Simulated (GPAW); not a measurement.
AlAs (F-43m): refractive index against wavelength

The refractive index of AlAs (F-43m) below the direct gap (1.87 eV on the mesh) is read from one computed spectrum, n = √(Re ε).

Cell: a, b, c = 4.003, 4.003, 4.003 Å (primitive vectors), 2 atoms.

Method: GPAW 26.7.0, LDA, RPA, k-mesh 12×12×12, local fields up to 80 eV, Lorentzian half width 0.1 eV.

Launch of the response step: `OMP_NUM_THREADS=1 python df.py`. The run took 55 s, its band step included, on 1 thread of Arm Neoverse V2, on a shared host.

```
wavelength (nm)  photon energy E (eV)       n
           3000                 0.413  3.0066
           2000                 0.620  3.0241
           1550                 0.800       ?
           1310                 0.946  3.0684
           1064                 1.165  3.1122
```

In the single-oscillator model n² − 1 = E₀E_d/(E₀² − E²), so 1/(n² − 1) = E₀/E_d − E²/(E₀E_d) is linear in E².

Working, on the rows shown:

| x = E² (eV²) | y = 1/(n² − 1) |
| --- | --- |
| 0.170801 | 0.124384 |
| 0.384302 | 0.122772 |
| 0.895757 | 0.118834 |
| 1.35784 | 0.115131 |

Means: x̄ = 0.70218, ȳ = 0.12028. Σ(x − x̄)(y − ȳ) = -0.006629, Σ(x − x̄)² = 0.8508. Slope = -0.006629 / 0.8508 = -0.007792; intercept = ȳ − slope · x̄ = 0.12575. Turned back into n, the line misses the rows shown by at most 0.00072.

Question: What does the fit predict for the withheld row, and how well does it do?

Answer: At x = 0.63984 the line gives y = 0.12077, that is 3.0464. The run gave 3.0458, so the interpolation is off by 0.00059, 0.6 % of the range in the table.

Refitted with all rows, the slope is -0.007795 and the intercept 0.12576. These give E₀ = √(intercept/−slope) = 4.02 eV and E_d = E₀/intercept = 31.9 eV; E₀ is 2.1 times the direct gap. The electronic limit at long wavelengths, without lattice vibrations, is n = √(1 + 1/intercept) = 2.992. Excitons are left out; LDA gaps are as a rule too small. The values come from a sum over the points of one k-mesh and carry its error, which grows as the direct gap shrinks. Spin-orbit coupling is left out.

[Logs are printed without paths, hosts, clocks, repeated set-up lines and the standing remarks that a program may print on its own settings, such as how far it seeks lower states.]
